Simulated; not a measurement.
## Where V_Cu puts its levels in the gap of AlCuCl4 (P-42c)

Aim: at which Fermi levels does V_Cu in AlCuCl4 (P-42c) change its charge? The model is a cell of 48 host atoms with 1 Cu taken out.

Main program and level: unnamed code; place-levels on PBEsol runs: charge-transition levels and formation energies with image-charge correction and potential alignment at the atomic sites.

**1. The starting structure**

The cell holds 47 atoms: 8 Al, 7 Cu and 32 Cl. Its edges and angles: a = 12.498 Å, b = 12.498 Å, c = 12.498 Å, α = 128.7°, β = 128.7°, γ = 75.6°. It derives from AlCuCl4 (space group P-42c). Nearest the centre at fractional (0.250, 0.750, 0.500): Cl25 at 2.29 Å, Cl45 at 2.29 Å, Cl33 at 2.29 Å, Cl29 at 2.29 Å, Al2 at 3.66 Å, Al6 at 3.66 Å, Al4 at 3.66 Å, Al5 at 3.66 Å.

The host's dielectric constants go in as inputs: (3.12, 3.12, 3.28) for the electrons alone, (4.27, 4.27, 5.45) with the ions, computed on the host (DFPT, PBEsol).

The cell's shortest repeat is 10.8 Å.

**2. The runs of each charge state**

A transition level is the Fermi level at which two charge states cost the same, so each charge needs its own total energy, at its own relaxed structure.

Random displacements of about 0.08 Å break the site symmetry at the start, so that the relaxation can reach a distorted minimum if there is one. Forces are taken at the zone centre alone. The cell holds 1 electron more than the neutral one, with a uniform background that keeps it neutral on the whole.

One state's input; the others differ in charge, spin, start and seed, and in occupations where the table says so.

File qm1.relax/input.yaml:

```yaml
crystal:
  lattice:
    - [-5.41419251, 5.41419251, 9.87823215]
    - [5.41419251, -5.41419251, 9.87823215]
    - [5.41419251, 5.41419251, -9.87823215]
  atoms:
    - { symbol: Al, position: [0.375, 0.125, 0.25] }
    - { symbol: Al, position: [0.375, 0.625, 0.75] }
    - { symbol: Al, position: [0.875, 0.125, 0.75] }
[... 1 atom line left out ...]
    - { symbol: Al, position: [0.375, 0.125, 0.75] }
    - { symbol: Al, position: [0.375, 0.625, 0.25] }
    - { symbol: Al, position: [0.875, 0.125, 0.25] }
[... 11 atom lines left out ...]
    - { symbol: Cl, position: [0.55372254, 0.07143163, 0.75116377] }
[... 2 atom lines left out ...]
    - { symbol: Cl, position: [0.32026786, 0.80255876, 0.24883623] }
[... 2 atom lines left out ...]
    - { symbol: Cl, position: [0.32143163, 0.30372254, 0.25116377] }
    - { symbol: Cl, position: [0.32143163, 0.80372254, 0.75116377] }
[... 1 atom line left out ...]
    - { symbol: Cl, position: [0.82143163, 0.80372254, 0.25116377] }
    - { symbol: Cl, position: [0.19627746, 0.44744124, 0.0177091] }
    - { symbol: Cl, position: [0.19627746, 0.94744124, 0.5177091] }
[... 1 atom line left out ...]
    - { symbol: Cl, position: [0.69627746, 0.94744124, 0.0177091] }
    - { symbol: Cl, position: [0.42973214, 0.17856837, 0.9822909] }
    - { symbol: Cl, position: [0.42973214, 0.67856837, 0.4822909] }
[... 1 atom line left out ...]
    - { symbol: Cl, position: [0.92973214, 0.67856837, 0.9822909] }
[... 3 atom lines left out ...]
    - { symbol: Cl, position: [0.92856837, 0.67973214, 0.4822909] }
    - { symbol: Cl, position: [0.19744124, 0.44627746, 0.5177091] }
[... 3 atom lines left out ...]
    - { symbol: Cl, position: [0.05255876, 0.07026786, 0.74883623] }
    - { symbol: Cl, position: [0.05255876, 0.57026786, 0.24883623] }
[... 1 atom line left out ...]
    - { symbol: Cl, position: [0.55255876, 0.57026786, 0.74883623] }
  supercell: [1, 1, 1]
  defects: [{ vacancy: 13 }]
total_charge: -1
basis:
  ecutwfc: 420
  xc_grid: 2
hamiltonian:
  xc: pbesol
kpoints:
  mp_grid: { grid: [1, 1, 1] }
scf:
  occupations: { method: fixed }
  max_iter: 100
output:
  forces: true
  charged_corrections: { epsilon: [3.12, 3.12, 3.28], static_epsilon: [4.27, 4.27, 5.45] }
relax:
  f_tol: 0.03
  max_steps: 80
  random_displacement: { amplitude: 0.08, seed: 4621 }
checkpoint:
  write: "../qm1.relax.run"
  compress: false
  write_wavefunctions: true
  write_every: 100000
```

Run with:

```console
$ dft run input.yaml --threads 4 --pin off --max-ram 6594MiB --backend cpu --events-out ev --progress --plain --runs-dir out
```

The run of this state that the levels use, under PBEsol:

File qm1.point/input.yaml:

```yaml
crystal:
  checkpoint: "../qm1.relax.run"
  host: checkpoint
total_charge: -1
basis:
  ecutwfc: 420
  xc_grid: 2
hamiltonian:
  xc: pbesol
kpoints:
  mp_grid: { grid: [1, 1, 1] }
scf:
  occupations: { method: fermi_dirac, width: 0.01 }
  max_iter: 100
output:
  forces: true
  eigenvalues: true
  charged_corrections:
    epsilon: [3.12, 3.12, 3.28]
    static_epsilon: [4.27, 4.27, 5.45]
    defect_position: [0.25, 0.75, 0.5]
  eigenstates: { localisation: true }
  populations: true
  band_densities: [{ bands: [v1, v1] }, { bands: [c1, c1] }]
  write_density: true
  write_potential: true
  volumetric_format: npy
  elf: true
checkpoint:
  read: "../qm1.relax.run"
  write: "../qm1.point.run"
  compress: false
  write_wavefunctions: false
  write_every: 100000
```

Relaxations under PBEsol at the zone centre alone; times on 4 threads of Arm Neoverse V2, shared host:

| charge | moment (μB) | occupations | outcome | steps | largest displacement against the far atoms (Å) | time |
| --- | --- | --- | --- | --- | --- | --- |
| −1 | 0 | fixed | converged | 4 | 0.10 | 27 s |
| 0 | 1 | fixed | converged | 5 | 0.10 | 2.3 min |
| +1 | 0 | fixed | not converged | - | - | 42 s |
| +1 | 0 | fermi-dirac | converged | 6 | 0.13 | 68 s |
| +1 | 2 | fixed | not converged | - | - | 1.7 min |
| +1 | 2 | fermi-dirac | converged | 5 | 0.16 | 3.9 min |

Single points under PBEsol at the zone centre alone; times on 4 threads of Arm Neoverse V2, shared host:

| charge | moment (μB) | occupations | outcome | time |
| --- | --- | --- | --- | --- |
| −1 | 0 | fermi-dirac | converged | 6.3 s |
| 0 | 1 | fermi-dirac | converged | 23 s |
| +1 | 0 | fermi-dirac | converged | 7.9 s |
| +1 | 2 | fermi-dirac | converged | 20 s |

Distances (Å) from the ideal centre to the nearest atoms after relaxation with PBEsol:

| charge | moment (μB) | 1. | 2. | 3. | 4. | 5. | 6. |
| --- | --- | --- | --- | --- | --- | --- | --- |
| −1 | 0 | Cl 2.35 | Cl 2.36 | Cl 2.37 | Cl 2.39 | Al 3.62 | Al 3.62 |
| 0 | 1 | Cl 2.36 | Cl 2.36 | Cl 2.38 | Cl 2.38 | Al 3.63 | Al 3.63 |
| +1 | 0 | Cl 2.38 | Cl 2.38 | Cl 2.38 | Cl 2.39 | Al 3.62 | Al 3.62 |
| +1 | 2 | Cl 2.37 | Cl 2.37 | Cl 2.37 | Cl 2.38 | Al 3.61 | Al 3.62 |

**3. place-levels, PBEsol**

A charged cell interacts with its images and the background, and its potential has another zero than the host's. place-levels removes the first by a point-charge model, screened by the static dielectric constant since the ions have relaxed around the charge, and the second by comparing potentials at atoms far from the defect.

The host is a run of the defect-free crystal in the same cutoffs, grids and k-points, so that basis and sampling errors cancel in part in the differences. Chemical potentials are energies per atom of Cu (fcc), run with the same functional and cutoff.

File levels.point.yaml:

```yaml
host:
  run: host.point.run
states: [qm1.point.run, q0_M1.point.run, qp1.point.run, qp1_M2.point.run]
geometry_from:
  qm1.point.run: qm1.relax.run
  q0_M1.point.run: q0_M1.relax.run
  qp1.point.run: qp1.relax_smeared.run
  qp1_M2.point.run: qp1_M2.relax_smeared.run
  host.point.run: host.relax.run
chemical_potentials:
  Cu:
    energy: -6588.772634
    dataset: "<sha256 of the dataset>"
```

Run with:

```console
$ dft place-levels levels.point.yaml -- --threads 4 --pin off --max-ram 6594MiB
```

Numbers of over 12 decimals in the logs are rounded to 6 here.

The log of the run:

```text
[... repeated set-up lines and file paths are left out, and long positions are rounded to six places ...]
(+1/0) 0.000 eV above the valence edge (-0.530 eV without the band-filling correction), 2.588 eV under the conduction edge
(0/-1) 0.160 eV above the valence edge, 2.429 eV under the conduction edge
formation energy of charge +1: +0.239 eV with the Fermi level at the valence edge
formation energy of charge 0: +0.239 eV with the Fermi level at the valence edge
formation energy of charge -1: +0.398 eV with the Fermi level at the valence edge
  edges by pbesol, gap 2.588 eV; the host is sampled to repeats of 10.83 Å
  the defect's cells are sampled to repeats of 10.83 Å, like sampling
  charge +1: -84321.1189 eV with its correction of -0.313 eV, at epsilon [4.27, 4.27, 5.45], aligned at sites: -0.7400 eV, mean over 25 atomic sites at or beyond 5.41 Å from the defect at [0.2500, 0.7500, 0.5000], with +0.000000 for the charge's moments and [...]
  states[3] (qp1_M2.point.run): levels filled in part (TS 0.020 eV): its energy is of no whole electron's
  charge 0: +0.000 eV for its dipole among its images, +0.000 omitted
  charge -1: -84314.3107 eV with its correction of +0.637 eV, at epsilon [4.27, 4.27, 5.45], aligned at sites: -0.2093 eV, mean over 25 atomic sites at or beyond 5.41 Å from the defect at [0.2500, 0.7500, 0.5000], with +0.000000 for the charge's moments and [...]
  charge +1: states[2] (qp1.point.run) stands 0.062 eV higher, with a moment of 0.00 μB against 2.00
  states[2] (qp1.point.run): levels filled in part (TS 0.013 eV): its energy is of no whole electron's
  of the host: its band edges are its mesh's, and a band can turn off it. A run with kpoints.band_path: { path: [VBM, CBM], npoints: 1 } finds the zone's; [...]
  of states[3] (qp1_M2.point.run): how wide its charge is, is not read beside other atoms or cores, and a band state would take no correction. [...]
  of states[1] (q0_M1.point.run): its only k-point is the zone centre, where a defect's energies can be off by tenths of an eV or more: see "From the zone centre to a mesh" in the quickstart; [...]
  of states[0] (qm1.point.run): how wide its charge is, is not read beside other atoms or cores, and a band state would take no correction. [...]
  of states[2] (qp1.point.run): how wide its charge is, is not read beside other atoms or cores, and a band state would take no correction. [...]
```

Wall time 0.3 s (4 threads of Arm Neoverse V2, shared host).

Under PBEsol the gap is 2.59 eV, (+1/0) 0.00 (with band filling), (0/−1) 0.16 eV.

Levels between the charges placed, in eV above the valence top:

|  | gap (eV) | (+1/0) | (0/−1) |
| --- | --- | --- | --- |
| PBEsol | 2.59 | 0.00 | 0.16 |

Corrections by state:

| charge | moment (μB) | image terms and alignment (eV) | band filling (eV) | ε used | over the lowest of its charge, as the program ranks them, band filling apart (eV) |
| --- | --- | --- | --- | --- | --- |
| +1 | 2.0 | -0.313 | -0.530 | principal values (4.27, 4.27, 5.45) | 0.000 |
| 0 | 1.0 | 0.000 | - | - | 0.000 |
| −1 | 0.0 | 0.637 | - | principal values (4.27, 4.27, 5.45) | 0.000 |
| +1 | 0.0 | -0.323 | - | principal values (4.27, 4.27, 5.45) | 0.062 |

From the program's caveats on the states, each cut to its opening words:

- charge +1 (2 μB), −1, +1: how wide its charge is, is not read beside other atoms or cores, and a band state would take no correction
- charge +1 (2 μB), 0 (1 μB), −1, +1: its only k-point is the zone centre, where a defect's energies can be off by tenths of an eV or more
- charge +1 (2 μB): a band-filling correction moves a carrier to the host's band edge, which changes its energy by -0.530 eV
- charge +1 (2 μB): its alignment with the host at atomic sites is doubtful: the mean over the far sites moves by +0.0803 eV from their farther parts to their nearer, more than [...]
- charge +1 (2 μB), 0 (1 μB): flagged: stability check not made
- charge 0 (1 μB): its alignment with the host at atomic sites is doubtful: the mean over the far sites moves by +0.0832 eV from their farther parts to their nearer, more than [...]
- charge 0 (1 μB): its displacements don't fall off away from the defect: farther atoms stand 0.027 Å off the host's places
- charge −1: its alignment with the host at atomic sites is doubtful: the mean over the far sites moves by +0.0623 eV from their farther parts to their nearer, more than [...]
- charge +1: its alignment with the host at atomic sites is doubtful: the mean over the far sites moves by +0.1146 eV from their farther parts to their nearer, more than [...]
- charge +1: its displacements don't fall off away from the defect: farther atoms stand 0.031 Å off the host's places

Chemical potentials of the elements' reference phases, run alike. Formation energy by charge state (elemental references; gap 2.59 eV):

| charge | at valence top (eV) | at conduction bottom (eV) | correction included (eV) |
| --- | --- | --- | --- |
| +1 | 0.24 | 2.83 | -0.84 |
| 0 | 0.24 | 0.24 | 0.00 |
| −1 | 0.40 | -2.19 | 0.64 |

```csv
Fermi level (eV),lowest formation energy (eV)
0.00,0.24
0.24,0.16
0.47,-0.07
0.71,-0.31
0.94,-0.54
1.18,-0.78
1.41,-1.01
1.65,-1.25
1.88,-1.48
2.12,-1.72
2.35,-1.95
2.59,-2.19
```

**4. place-levels, LDA**

LDA on the same structure is run to see how far the result rests on the functional, though not on the errors that semilocal functionals share.

File qm1.lda/input.yaml:

```yaml
crystal:
  checkpoint: "../qm1.relax.run"
  host: checkpoint
total_charge: -1
basis:
  ecutwfc: 420
  xc_grid: 2
hamiltonian:
  xc: lda
kpoints:
  mp_grid: { grid: [1, 1, 1] }
scf:
  occupations: { method: fermi_dirac, width: 0.01 }
  max_iter: 100
output:
  forces: true
  eigenvalues: true
  charged_corrections:
    epsilon: [3.12, 3.12, 3.28]
    static_epsilon: [4.27, 4.27, 5.45]
    defect_position: [0.25, 0.75, 0.5]
checkpoint:
  write: "../qm1.lda.run"
  compress: false
  write_wavefunctions: false
  write_every: 100000
```

It took 10 s on 4 threads; peak memory 1.2 GiB; 38 s of CPU time.

File levels.lda.yaml:

```yaml
host:
  run: host.lda.run
states: [qm1.lda.run, q0_M1.lda.run, qp1.lda.run, qp1_M2.lda.run]
geometry_from:
  qm1.lda.run: qm1.relax.run
  q0_M1.lda.run: q0_M1.relax.run
  qp1.lda.run: qp1.relax_smeared.run
  qp1_M2.lda.run: qp1_M2.relax_smeared.run
  host.lda.run: host.relax.run
chemical_potentials:
  Cu:
    energy: -6555.720749
    dataset: "<sha256 of the dataset>"
```

Run with:

```console
$ dft place-levels levels.lda.yaml -- --threads 4 --pin off --max-ram 6594MiB
```

The log of the run:

```text
[...]
(0/-1) 0.142 eV above the valence edge, 2.369 eV under the conduction edge
formation energy of charge +1: +0.483 eV with the Fermi level at the valence edge
formation energy of charge 0: +0.483 eV with the Fermi level at the valence edge
formation energy of charge -1: +0.625 eV with the Fermi level at the valence edge
  edges by lda, gap 2.511 eV; the host is sampled to repeats of 10.83 Å
[... the lines on each state left out ...]
```

Run time: 0.29 s. Hardware: 4 threads.

Under LDA the gap is 2.51 eV, (+1/0) 0.00 (with band filling), (0/−1) 0.14 eV; the stage before (PBEsol) gave a gap of 2.59 eV and levels within 0.02 eV of these.

**5. Another choice**

A choice is tested by changing it alone.

levels.try0.yaml is levels.point.yaml with these lines changed:

```diff
+epsilon: 500.0
+static_epsilon: 500.0
```

Run with:

```console
$ dft place-levels levels.try0.yaml -- --threads 4 --pin off --max-ram 6594MiB
```

The log of the run:

```text
[...]
(0/-1) 0.000 eV above the valence edge (-0.125 eV without the band-filling correction), 2.588 eV under the conduction edge
formation energy of charge +1: +0.114 eV with the Fermi level at the valence edge
formation energy of charge 0: +0.114 eV with the Fermi level at the valence edge
formation energy of charge -1: +0.114 eV with the Fermi level at the valence edge
  edges by pbesol, gap 2.588 eV; the host is sampled to repeats of 10.83 Å
[... the lines on each state left out ...]
```

The job ended after 0.29 s (4 threads of Arm Neoverse V2, shared host).

The change: a very large dielectric constant, which removes the point-charge term and changes the alignment.

Levels in eV above the valence top; the changed ones are not the defect's:

|  | gap (eV) | (+1/0) | (0/−1) |
| --- | --- | --- | --- |
| changed | 2.59 | 0.00 | 0.00 |
| as set up | 2.59 | 0.00 | 0.16 |

The largest shift is 0.16 eV, band-filling terms included.

**6. Cost and result**

Levels between neighbouring charges, in eV above each run's own valence top:

|  | gap (eV) | (+1/0) | (0/−1) | CPU time a state at this stage (restarts are quicker than cold starts) |
| --- | --- | --- | --- | --- |
| PBEsol, zone centre alone | 2.59 | 0.00 | 0.16 | 55 s |
| LDA on PBEsol structures, zone centre alone | 2.51 | 0.00 | 0.14 | 1.9 min |

**7. Summary of results**

```
gap of the host                                                             : 2.59 eV (PBEsol)
level (plus 1/0)                                                            : 0.00 eV above the valence top (-0.53 eV above the valence top without the band-filling term)
level (0/minus 1)                                                           : 0.16 eV above the valence top
lowest of the charges placed, just above the valence top (0.02 eV)          : 0
lowest of the charges placed, just below the conduction bottom (0.02 eV)    : −1
lowest formation energy at mid-gap of the charges run, elemental references : -0.90 eV
```

**Reading.** Of the charges placed (−1, 0 and +1), the lowest changes at 0.16 eV (0/−1) above the valence top, in a gap of 2.59 eV. (0/−1) lies nearer to a band edge than the share of the finite-size correction in it (0.64 eV), and that correction holds for a localised charge alone. Charges below −1 were not placed, so these runs say nothing of levels that involve them. States placed: +1 at 2 μB and 0 μB; 0 at 1 μB; −1 at 0 μB. Other spin states or structures, where not listed, weren't placed. The program finds carriers beyond a band edge of the host and adds a band-filling term at charge +1 (-0.53 eV); steps to such a charge show no bound level, and a defect level inside a band would be read the same way. The host's edges are those of its k-mesh, which holds the zone centre of the supercell; an edge off that mesh would narrow the gap. The program doubts the alignment of potentials for at least one state, a sign that the cell is small. Limits: sampling at the zone centre alone can move energies of charged and open-shell states by tenths of an eV or more in cells of this size; PBEsol makes the gap too small and tends to spread out bound carriers; where a gas molecule sets a chemical potential or the host's formation energy, its binding is uncorrected.

[Logs are printed without paths, hosts, clocks, repeated set-up lines and the standing remarks that a program may print on its own settings, such as how far it seeks lower states.]

[Hosts, paths, dates, database ids (printed as entryN), source tags and the programs' standing remarks are cut or masked in the printed files.]

[Where a table of states has a column of steps, it counts the stored structures, which are thinned; the runs took as many ionic steps or more.]

[A defect's name tells the site on which it was built; relaxed atoms can leave that site.]

[For some hosts the program warned that the k-mesh of the response run may be too coarse for force constants and the static dielectric constant; such warnings are not shown here.]
